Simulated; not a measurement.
## NaFeAs: parallel and opposed starts

Aim: find out whether NaFeAs carries moments, and which collinear order costs least.

Calculated with an electronic-structure code; PBE; plane-wave spin-polarised DFT, collinear, default PAW files, self-consistent single point.

In doubt: couplings from runs with rigid moments are approximate, which bears on exchange couplings and what follows from them.

### Step 1. The starting structure

Symmetry: P4/nmm, No. 129, tetragonal system. The conventional cell has a = 3.877 Å, b = 3.877 Å, c = 7.322 Å, α = 90.00°, β = 90.00°, γ = 90.00°. Nearest to Na lie 5 As at 2.94 to 3.14 Å and 4 Fe at 3.26 Å. Nearest to Fe lie 4 As at 2.49 Å and 4 Fe at 2.74 Å and 4 Na at 3.26 Å. Nearest to As lie 4 Fe at 2.49 Å and 5 Na at 2.94 to 3.14 Å. Farther neighbours are not listed.

### Step 2. Order 1, typed as ferro ++

The density is converged from the given moments; the state reached depends on that start.

All moments start parallel, the simplest order.

input.yaml reads:

```yaml
crystal:
  lattice:
    - [3.87676772, 0.0, 0.0]
    - [0.0, 3.87676772, 0.0]
    - [0.0, 0.0, 7.32216623]
  atoms:
    - { symbol: Na, position: [0.0, 0.5, 0.3571843] }
    - { symbol: Na, position: [0.5, 0.0, 0.6428157] }
    - { symbol: Fe, position: [0.0, 0.0, 0.0], spin: 2.8 }
    - { symbol: Fe, position: [0.5, 0.5, 0.0], spin: 2.8 }
    - { symbol: As, position: [0.5, 0.0, 0.21371917] }
    - { symbol: As, position: [0.0, 0.5, 0.78628083] }
magnetization:
  spin_polarized: true
kpoints:
  mp_grid: { grid: [10, 10, 6] }
hamiltonian:
  xc: pbe
scf:
  occupations: { method: fermi_dirac, width: 0.1 }
checkpoint:
  write: ground.run
  compress: false
  write_wavefunctions: false
  write_every: 100000
```

Started as:

```sh
$ dft run input.yaml --threads 4 --pin off --max-ram 8192MiB --backend cpu --events-out ev --progress --plain --runs-dir out
```

Numbers of over 12 decimals in the logs are rounded to 6 here.

Output:

```text
Engine: dft, aarch64-unknown-linux-gnu
Pseudopotentials: kind: paw
Pseudopotential: Na, paw, valence charge 9, recommended cutoff 420 eV (normal), Na.paw
Pseudopotential: Fe, paw, valence charge 16, recommended cutoff 420 eV (normal), Fe.paw
Pseudopotential: As, paw, valence charge 15, recommended cutoff 420 eV (normal), As.paw
Functional definition: PBE
  parameter kappa = 0.804
  parameter beta = 0.066725
  exchange = pbe_x(kappa = kappa, mu = beta*pi^2/3)
  correlation = pbe_c(beta = beta)
Crystal: 6 atoms, lattice volume = 110.047 Å³
Basis set: ecut = 420 eV, 2153 PW (Γ)
Bands: 52, of which v1, the nominal top of the filled ones, is band 40 counted from 1 (39 counted from 0)
Symmetry: 16 space group operations
Space group: P4/nmm (ITA 129), of the structure as read, at distance tolerance 4.8e-5 Å
Magnetic group: BNS 129.411 (UNI 1071), of the structure as read, at distance tolerance 4.8e-5 Å
k-points: 84 of 600
Non-local potential: Na, projectors of the file, l = 0: 3, l = 1: 2, l = 2: 1
Non-local potential: Fe, projectors of the file, l = 0: 3, l = 1: 2, l = 2: 3, l = 3: 1
Non-local potential: As, projectors of the file, l = 0: 2, l = 1: 2, l = 2: 3, l = 3: 1
PAW form: soft (Blöchl's): semilocal exchange-correlation on the pseudo side does not see the compensation charge
PAW one-centre angular grid: Na, 110 points (default); XC on 64 Gauss nodes
PAW one-centre angular grid: Fe, 590 points (default); XC on 64 Gauss nodes
PAW one-centre angular grid: As, 590 points (default); XC on 64 Gauss nodes
Initial density: superposition of atomic densities (chi_scale 0.1, normalization cell, long waves kept (reshape's long-wave potential 0.17 eV rms))
Starting moments: Σ|m| = 5.6 μB on 2 of 6 sites
Initial wavefunctions: pseudopotential atomic-orbital guess
Functional: x = pbe(κ = 0.804, μ = 0.219515), c = pbe(β = 0.066725)
SCF iter   1: F=—  HF=-21646.745742 eV  |F-HF|=—  |Δ(HF+E_count)|=         —  Δρ=2.62e-2 (↑2.48e-2 ↓2.62e-2)  dr2=2.65e0  dr2_m=7.92e-2  M=5.097 μB ∫|m|=5.432 μB  β_m=0.30  ethr=3.10e-3  ⟨swp⟩=5.9  Hψ=28742  notcnv=0  defer=96
Mixer restart at iter 1: flushing history
preconditioner: auto → Kerker (q_TF=auto, 2.587 Å⁻¹)  [metal: Δε(μ)=0.011 eV  Ē_g=7.565 eV  σ=0.100 eV  W_gap=0.03  n_scr=38 (ndim 8)  ℏωp=18.7 eV  f_vac=0.010  D(μ)=4.04/eV (n_scr^D=38)]
spin=Collinear: Kerker preconditioning applied to the charge; magnetization (m = ρ↑ − ρ↓) channel mixes plain (no charge-response kernel on spin).
SCF iter   2: F=—  HF=-21647.132363 eV  |F-HF|=—  |Δ(HF+E_count)|=   3.87e-1  Δρ=2.00e-2 (↑1.67e-2 ↓2.00e-2)  dr2=1.54e0  dr2_m=4.69e-2  M=4.955 μB ∫|m|=5.320 μB  β_m=0.62  ethr=3.10e-3  ⟨swp⟩=2.0  Hψ=11345  notcnv=0  defer=367
SCF iter   3: F=—  HF=-21647.647270 eV  |F-HF|=—  |Δ(HF+E_count)|=   5.15e-1  Δρ=1.28e-2 (↑5.87e-3 ↓1.28e-2)  dr2=4.36e-1  dr2_m=5.49e-2  M=4.545 μB ∫|m|=4.993 μB  β_m=0.81  ethr=1.93e-3  ⟨swp⟩=2.9  Hψ=14458  notcnv=0  defer=366
SCF iter   4: F=—  HF=-21647.606414 eV  |F-HF|=—  |Δ(HF+E_count)|=   4.09e-2  Δρ=1.16e-2 (↑1.16e-2 ↓3.42e-3)  dr2=1.29e-1  dr2_m=2.64e-2  M=4.352 μB ∫|m|=4.817 μB  β_m=0.84  ethr=5.45e-4  ⟨swp⟩=2.9  Hψ=14570  notcnv=0  defer=387
SCF iter   5: F=—  HF=-21647.615726 eV  |F-HF|=—  |Δ(HF+E_count)|=         —  Δρ=3.13e-3 (↑3.13e-3 ↓1.63e-3)  dr2=2.15e-2  dr2_m=3.15e-3  M=4.398 μB ∫|m|=4.861 μB  β_m=0.84  ethr=1.61e-4  ⟨swp⟩=2.0  Hψ=16586  notcnv=0  defer=387
Mixer restart at iter 5: flushing history
SCF iter   6: F=—  HF=-21647.611386 eV  |F-HF|=—  |Δ(HF+E_count)|=   4.34e-3  Δρ=3.37e-3 (↑3.37e-3 ↓2.66e-3)  dr2=2.90e-2  dr2_m=2.05e-4  M=4.386 μB ∫|m|=4.854 μB  β_m=0.67  ethr=2.69e-5  ⟨swp⟩=2.0  Hψ=17237  notcnv=0  defer=387
SCF iter   7: F=—  HF=-21647.605873 eV  |F-HF|=—  |Δ(HF+E_count)|=   5.51e-3  Δρ=1.34e-3 (↑1.34e-3 ↓1.05e-3)  dr2=3.09e-3  dr2_m=1.22e-3  M=4.423 μB ∫|m|=4.889 μB  β_m=0.78  ethr=2.69e-5  ⟨swp⟩=2.0  Hψ=17279  notcnv=0  defer=390
SCF iter   8: F=—  HF=-21647.605751 eV  |F-HF|=—  |Δ(HF+E_count)|=   1.22e-4  Δρ=8.36e-4 (↑4.07e-4 ↓8.36e-4)  dr2=1.63e-3  dr2_m=2.74e-4  M=4.439 μB ∫|m|=4.906 μB  β_m=0.79  ethr=3.86e-6  ⟨swp⟩=2.4  Hψ=13863  notcnv=0  defer=389
SCF iter   9: F=—  HF=-21647.605392 eV  |F-HF|=—  |Δ(HF+E_count)|=   3.59e-4  Δρ=9.28e-4 (↑9.28e-4 ↓4.58e-4)  dr2=1.76e-3  dr2_m=7.41e-5  M=4.468 μB ∫|m|=4.936 μB  β_m=0.80  ethr=2.04e-6  ⟨swp⟩=2.1  Hψ=14866  notcnv=0  defer=390
SCF iter  10: F=—  HF=-21647.605443 eV  |F-HF|=—  |Δ(HF+E_count)|=   5.08e-5  Δρ=3.94e-4 (↑3.94e-4 ↓2.06e-4)  dr2=4.99e-4  dr2_m=1.38e-5  M=4.464 μB ∫|m|=4.932 μB  β_m=0.86  ethr=2.04e-6  ⟨swp⟩=2.0  Hψ=9936  notcnv=0  defer=390
SCF iter  11: F=—  HF=-21647.605420 eV  |F-HF|=—  |Δ(HF+E_count)|=   2.34e-5  Δρ=1.18e-4 (↑1.18e-4 ↓8.46e-5)  dr2=4.84e-5  dr2_m=7.98e-6  M=4.465 μB ∫|m|=4.933 μB  β_m=0.82  ethr=6.24e-7  ⟨swp⟩=2.0  Hψ=9895  notcnv=0  defer=388
SCF iter  12: F=—  HF=-21647.605416 eV  |F-HF|=—  |Δ(HF+E_count)|=   3.99e-6  Δρ=5.99e-5 (↑1.99e-5 ↓5.99e-5)  dr2=4.48e-6  dr2_m=1.00e-6  M=4.471 μB ∫|m|=4.940 μB  β_m=0.91  ethr=6.05e-8  ⟨swp⟩=2.0  Hψ=11825  notcnv=0  defer=388
SCF iter  13: F=—  HF=-21647.605418 eV  |F-HF|=—  |Δ(HF+E_count)|=   2.38e-6  Δρ=4.35e-5 (↑2.73e-5 ↓4.35e-5)  dr2=6.93e-7  dr2_m=1.23e-6  M=4.473 μB ∫|m|=4.941 μB  β_m=0.85  ethr=5.60e-9  ⟨swp⟩=2.0  Hψ=10329  notcnv=0  defer=388
SCF iter  14: F=—  HF=-21647.605418 eV  |F-HF|=—  |Δ(HF+E_count)|=   7.41e-8  Δρ=4.65e-6 (↑4.65e-6 ↓4.16e-6)  dr2=1.77e-7  dr2_m=1.49e-9  M=4.475 μB ∫|m|=4.943 μB  β_m=0.90  ethr=8.66e-10  ⟨swp⟩=2.0  Hψ=15212  notcnv=0  defer=388
SCF iter  15: F=—  HF=-21647.605418 eV  |F-HF|=—  |Δ(HF+E_count)|=   3.64e-8  Δρ=5.92e-6 (↑5.92e-6 ↓4.73e-6)  dr2=1.21e-7  dr2_m=5.96e-10  M=4.475 μB ∫|m|=4.943 μB  β_m=0.95  ethr=2.22e-10  ⟨swp⟩=2.1  Hψ=10717  notcnv=0  defer=388
SCF iter  16: F=—  HF=-21647.605418 eV  |F-HF|=—  |Δ(HF+E_count)|=   4.18e-9  Δρ=1.30e-6 (↑1.30e-6 ↓6.08e-7)  dr2=3.28e-9  dr2_m=4.33e-10  M=4.475 μB ∫|m|=4.943 μB  β_m=0.98  ethr=1.52e-10  ⟨swp⟩=2.2  Hψ=11862  notcnv=0  defer=388
SCF iter  17: F=-21647.605418 eV  HF=-21647.605418 eV  |F-HF|=6.54e-9  |Δ(HF+E_count)|=   1.30e-9  Δρ=1.30e-6 (↑1.03e-6 ↓1.30e-6)  dr2=6.81e-9  dr2_m=3.56e-11  M=4.475 μB ∫|m|=4.943 μB  ethr=4.10e-12  ⟨swp⟩=1.0  Hψ=22045  notcnv=0
SCF 1 converged in 17 iterations: F = -21647.605418 eV  dr2 = 6.81e-9
  greatest PAW one-centre occupation: 1.002 electrons in one spin orbital (limit 2), on the Fe atom at site 3 (counted from 0), in its partial waves of l = 1
SCF converged after 17 iterations
Magnetization: 4.4749 μB (42.2375 up, 37.7625 down)
Absolute magnetization: 4.9437 μB (∫|ρ↑−ρ↓|, with the PAW one-centre terms)
Spin contamination: 0.1746 ħ² per cell (⟨S²⟩ above its minimum at these occupations)
Per-site moments (μB) at R_I (Å): [(0.00845877, 1.210964), (0.00845877, 1.210964), (2.235238, 1.027630), (2.235238, 1.027630), (-0.058560, 1.027630), (-0.058560, 1.027630)]
Free energy (F): -21647.605418 eV
Harris-Foulkes:  -21647.605418 eV  (|F-HF|=6.54e-9)
Internal energy: -21647.462701 eV  (E = F + TS)
E sigma→0 (E₀):  -21647.534059 eV
Entropy (-TS):   -0.142718 eV (-23.786 meV/atom)
Fermi energy:    9.463510 eV
--- Per-component energies (eV) ---
  E_band       = -1531.161851
  E_kinetic    = 1145.673010
  E_local      = -13428.075328  (includes V_loc(G=0)·N_el)
  E_nonlocal   = -666.240931
  E_hartree    = 6098.715836
  E_xc         = -470.677967
  E_vxc        = -560.392387  (∫ρ·V_xc dr)
  E_paw        = -6933.288405  (= ΣΔE_a)
  E_vpaw       = -219.550998  (= ΣTr[D̂ρ^β])
  E_aug_tail   = 0.001802  (compensation charges beyond the density's cutoff)
  E_ewald      = -7393.570718
  E_smearing   = -0.142718  (= −TS)
  E_closure    = -0.000000  (closes the sum)
  Σ components = -21647.605418   (vs F -21647.605418, Δ=0.00e0)
```

Elapsed: 26 s, on 4 threads of Arm Neoverse V1, shared host; peak memory 0.89 GiB.

Site moment by atom:

```
atom  site moment (μB)
 Na1              0.01
 Na2              0.01
 Fe3              2.24
 Fe4              2.24
 As5             -0.06
 As6             -0.06
```

The run ends ferromagnetic, with moments up to 2.24 μB.

### Step 3. Start 2: antiferro q=(1/2,1/2,0) +−+−

Wavevectors q are in fractions of the reciprocal vectors of the first cell as typed.

Opposed moments come next; the k mesh has the same density, so that energies compare.

This order needs a doubled cell of 12 atoms.

input.yaml, the sections that differ from step 2:

```yaml
crystal:
  lattice:
    - [7.75353544, 0.0, 0.0]
    - [3.87676772, 3.87676772, 0.0]
    - [0.0, 0.0, 7.32216623]
  atoms:
    - { symbol: Na, position: [0.75, 0.5, 0.3571843] }
    - { symbol: Na, position: [0.25, 0.5, 0.3571843] }
    - { symbol: Na, position: [0.25, 0.0, 0.6428157] }
    - { symbol: Na, position: [0.75, 0.0, 0.6428157] }
    - { symbol: Fe, position: [0.0, 0.0, 0.0], spin: 2.8 }
    - { symbol: Fe, position: [0.5, 0.0, 0.0], spin: -2.8 }
    - { symbol: Fe, position: [0.0, 0.5, 0.0], spin: 2.8 }
    - { symbol: Fe, position: [0.5, 0.5, 0.0], spin: -2.8 }
    - { symbol: As, position: [0.25, 0.0, 0.21371917] }
    - { symbol: As, position: [0.75, 0.0, 0.21371917] }
    - { symbol: As, position: [0.75, 0.5, 0.78628083] }
    - { symbol: As, position: [0.25, 0.5, 0.78628083] }
kpoints:
  mp_grid: { grid: [5, 10, 6] }
# magnetization, hamiltonian, scf, checkpoint: as in step 2
```

Output:

```text
[...]
Crystal: 12 atoms, lattice volume = 220.094 Å³
Basis set: ecut = 420 eV, 4261 PW (Γ)
Bands: 103, of which v1, the nominal top of the filled ones, is band 80 counted from 1 (79 counted from 0)
Symmetry: 8 space group operations
[...]
k-points: 72 of 300
[...]
Starting moments: Σ|m| = 11.2 μB on 4 of 12 sites
Starting magnetic order: antiferromagnet; a translation exchanges its spin sublattices: spin-degenerate at every k-point
[...]
SCF iter   1: F=—  HF=-43293.390724 eV  |F-HF|=—  |Δ(HF+E_count)|=         —  Δρ=2.54e-2 (↑2.54e-2 ↓2.54e-2)  dr2=5.35e0  dr2_m=1.39e-1  M=0.000 μB ∫|m|=10.502 μB  β_m=0.30  ethr=3.10e-3  ⟨swp⟩=5.4  Hψ=24258  notcnv=0  defer=176
[...]
SCF iter  14: F=-43295.540090 eV  HF=-43295.540090 eV  |F-HF|=5.84e-9  |Δ(HF+E_count)|=   2.10e-8  Δρ=1.17e-6 (↑1.17e-6 ↓1.17e-6)  dr2=1.15e-8  dr2_m=4.70e-10  M=0.000 μB ∫|m|=10.506 μB  ethr=4.90e-11  ⟨swp⟩=1.0  Hψ=18090  notcnv=0
SCF 1 converged in 14 iterations: F = -43295.540090 eV  dr2 = 1.15e-8
[...]
SCF converged after 14 iterations
Magnetization: 0.0000 μB (80.0000 up, 80.0000 down)
Absolute magnetization: 10.5206 μB (∫|ρ↑−ρ↓|, with the PAW one-centre terms)
[...]
Per-site moments (μB) at R_I (Å): [(-2.507184436648227e-17, 1.210964), (6.270369179819832e-17, 1.210964), (-9.239346714888242e-17, 1.210964), (1.7851619057056365e-16, 1.210964), (2.359602, 1.027630), (-2.359602, 1.027630), (2.359602, 1.027630), (-2.359602, 1.027630), (-1.128434232991124e-16, 1.027630), (1.4866698773733852e-16, 1.027630), (-2.008049096654949e-16, 1.027630), (2.1430619132825483e-16, 1.027630)]
Free energy (F): -43295.540090 eV
[...]
Internal energy: -43295.326714 eV  (E = F + TS)
E sigma→0 (E₀):  -43295.433402 eV
Entropy (-TS):   -0.213375 eV (-17.781 meV/atom)
Fermi energy:    9.620269 eV
[...]
```

Run time: 52 s. Hardware: 4 threads; peak memory 2.1 GiB.

Site moment by atom:

```
atom  site moment (μB)
 Na1              0.00
 Na2              0.00
 Na3              0.00
 Na4              0.00
 Fe5              2.36
 Fe6             -2.36
 Fe7              2.36
 Fe8             -2.36
 As9              0.00
As10              0.00
As11              0.00
As12              0.00
```

The run ends antiferromagnetic, with moments up to 2.36 μB, 27.4 meV an atom below the first run in free energy.

### Step 4. Start 3: antiferro +−

A self-consistent run from these starting moments shows which magnetic state they lead to.

input.yaml, the sections that differ from step 3:

```yaml
crystal:
  lattice:
    - [3.87676772, 0.0, 0.0]
    - [0.0, 3.87676772, 0.0]
    - [0.0, 0.0, 7.32216623]
  atoms:
    - { symbol: Na, position: [0.0, 0.5, 0.3571843] }
    - { symbol: Na, position: [0.5, 0.0, 0.6428157] }
    - { symbol: Fe, position: [0.0, 0.0, 0.0], spin: 2.8 }
    - { symbol: Fe, position: [0.5, 0.5, 0.0], spin: -2.8 }
    - { symbol: As, position: [0.5, 0.0, 0.21371917] }
    - { symbol: As, position: [0.0, 0.5, 0.78628083] }
kpoints:
  mp_grid: { grid: [10, 10, 6] }
# magnetization, hamiltonian, scf, checkpoint: as in step 3
```

Output:

```text
[...]
Crystal: 6 atoms, lattice volume = 110.047 Å³
Basis set: ecut = 420 eV, 2153 PW (Γ)
Bands: 52, of which v1, the nominal top of the filled ones, is band 40 counted from 1 (39 counted from 0)
[... 1 set-up line as in the run before ...]
[...]
k-points: 84 of 600 (time reversal used)
[...]
Starting moments: Σ|m| = 5.6 μB on 2 of 6 sites
[...]
Per-site moments (μB) at R_I (Å): [(-2.116592469177328e-7, 1.210964), (-2.116592471077012e-7, 1.210964), (2.239891, 1.027630), (-2.239872, 1.027630), (-4.803814643098146e-7, 1.027630), (-4.803814639101301e-7, 1.027630)]
Free energy (F): -21647.684057 eV
[...]
Internal energy: -21647.542215 eV  (E = F + TS)
E sigma→0 (E₀):  -21647.613136 eV
Entropy (-TS):   -0.141842 eV (-23.640 meV/atom)
Fermi energy:    9.721028 eV
[...]
[key lines of the parts left out:]
SCF converged after 17 iterations
Magnetization: 0.0000 μB (40.0000 up, 40.0000 down)
```

Run time: 41 s. Hardware: 4 threads; peak memory 0.89 GiB.

Site moment by atom:

```csv
atom,site moment (μB)
Na1,0.00
Na2,0.00
Fe3,2.24
Fe4,-2.24
As5,0.00
As6,0.00
```

The run ends antiferromagnetic, with moments up to 2.24 μB, 13.1 meV an atom below the first run in free energy.

### Step 5. Run 4 (antiferro q=(0,1/2,0) +−+−)

The cell is doubled to 12 atoms to hold this order.

input.yaml, the sections that differ from step 4:

```yaml
crystal:
  lattice:
    - [3.87676772, 0.0, 0.0]
    - [0.0, 7.75353544, 0.0]
    - [0.0, 0.0, 7.32216623]
  atoms:
    - { symbol: Na, position: [0.0, 0.25, 0.3571843] }
    - { symbol: Na, position: [0.0, 0.75, 0.3571843] }
    - { symbol: Na, position: [0.5, 0.0, 0.6428157] }
    - { symbol: Na, position: [0.5, 0.5, 0.6428157] }
    - { symbol: Fe, position: [0.0, 0.0, 0.0], spin: 2.8 }
    - { symbol: Fe, position: [0.0, 0.5, 0.0], spin: -2.8 }
    - { symbol: Fe, position: [0.5, 0.25, 0.0], spin: 2.8 }
    - { symbol: Fe, position: [0.5, 0.75, 0.0], spin: -2.8 }
    - { symbol: As, position: [0.5, 0.0, 0.21371917] }
    - { symbol: As, position: [0.5, 0.5, 0.21371917] }
    - { symbol: As, position: [0.0, 0.25, 0.78628083] }
    - { symbol: As, position: [0.0, 0.75, 0.78628083] }
kpoints:
  mp_grid: { grid: [10, 5, 6] }
# magnetization, hamiltonian, scf, checkpoint: as in step 4
```

Output:

```text
[...]
Crystal: 12 atoms, lattice volume = 220.094 Å³
Basis set: ecut = 420 eV, 4305 PW (Γ)
Bands: 103, of which v1, the nominal top of the filled ones, is band 80 counted from 1 (79 counted from 0)
Symmetry: 4 space group operations
[...]
k-points: 96 of 300
[...]
Starting moments: Σ|m| = 11.2 μB on 4 of 12 sites
[...]
Free energy (F): -43295.547776 eV
[...]
Internal energy: -43295.329017 eV  (E = F + TS)
E sigma→0 (E₀):  -43295.438396 eV
Entropy (-TS):   -0.218759 eV (-18.230 meV/atom)
Fermi energy:    9.657450 eV
[...]
[key lines of the parts left out:]
SCF converged after 14 iterations
Magnetization: 0.0000 μB (80.0000 up, 80.0000 down)
```

The job ended after 68 s (4 threads; peak memory 2.6 GiB).

The run ends antiferromagnetic, with moments up to 2.36 μB, 28.1 meV an atom below the first run in free energy.

### Step 6. The states side by side

Lowest of the starts tried; no proof of the ground state. Ranking, by row:

```
                 typed order        final state  order kept  energy over the lowest (meV an atom)  energy (meV a magnetic atom)  largest moment (μB)  net moment (μB a cell)  atoms
  antiferro q=(0,1/2,0) +-+-  antiferromagnetic         yes                                     0                             0                2.362                       0     12
antiferro q=(1/2,1/2,0) +-+-  antiferromagnetic         yes                                 0.641                         1.922                 2.36                       0     12
                antiferro +-  antiferromagnetic         yes                                 14.97                         44.91                 2.24                       0      6
                    ferro ++      ferromagnetic         yes                                 28.08                         84.23                2.235                   4.475      6
```

### Step 7. Against a Heisenberg model

Couplings from a run on the lowest state (rigid moments), the nearest shells, then any above a tenth of the largest J:

```
 pair  distance (Å)  mean J (meV)  range within the shell (meV)
Fe–Fe          2.74         -6.72                            23
Fe–Fe          3.88         -3.91                           7.3
Fe–Fe          5.48         -3.46                             0
Fe–Fe          6.13          1.47                           2.0
Fe–Fe          7.32       -0.0682                             0
Fe–Fe          7.75         0.330                          0.80
Fe–Fe          7.82        -0.104                          0.29
Fe–Fe          8.22        -0.752                           1.1
```

With E = −Σ J e·e over ordered pairs, summed pair by pair out to 10.97 Å, the orders cost (meV a magnetic atom):

| typed order | self-consistent | from the couplings |
| --- | --- | --- |
| antiferro q=(0,1/2,0) +-+- | 0.0 | 0.0 |
| antiferro q=(1/2,1/2,0) +-+- | 1.9 | 48.0 |
| antiferro +- | 44.9 | 58.8 |
| ferro ++ | 84.2 | 97.8 |

### Step 8. Outcome

| Quantity | Value |
| --- | --- |
| lowest state found | antiferromagnetic (typed antiferro q=(0,1/2,0) +−+−) |
| largest site moment in that state | 2.36 μB |
| net moment a cell in that state | 0 μB |
| next state | antiferromagnetic, 1.92 meV a magnetic atom higher |

What this shows: Of the runs that finished, the antiferromagnetic state from the start «antiferro q=(0,1/2,0) +−+−» lies lowest, with moments up to 2.36 μB, 1.9 meV a magnetic atom below the next, another antiferromagnetic state. The two lowest states lie so close that the mesh, the functional or spin–orbit coupling could swap them. The moments on Fe change by no more than 6 % between the orders, so they keep their size. A coupling run on the lowest state with moments reads a negative rotation (-5.1 meV a cell at q = (0.00, 0.00, -0.50) of its cell, a point of a coarse mesh), so another order, collinear or not, may lie lower; for orders in the ranking the self-consistent energies outweigh this reading. The couplings rank the orders as the self-consistent runs do; the largest miss is 46.1 meV, on an order at 1.92 meV. These are free energies at a smearing of 0.1 eV; extrapolated to zero width the step to the next state is 1.25 meV a magnetic atom.

What this leaves open: Only free energies at a smearing of 0.1 eV are compared; with states at the Fermi level the differences shift at zero width. Only 4 distinct end states were reached, which is no proof of the ground state: further patterns and wavevectors are not in the ranking. The cell is a computed entry of a database, at its computed volume; whether it is the phase that this substance takes at low temperature was not checked, so the results belong to this structure alone.

[Logs and program files are shortened in this print: banners, set-up blocks, solver, clock and traceback lines can be left out without a mark of their own.]

[Logs are printed without paths, hosts, clocks, repeated set-up lines and the standing remarks that a program may print on its own settings, such as how far it seeks lower states.]

[Hosts, paths, dates, database ids (printed as entryN), source tags and the programs' standing remarks are cut or masked in the printed files.]

[Where a cell is said to come from a database of computed structures, the database is the Materials Project.]
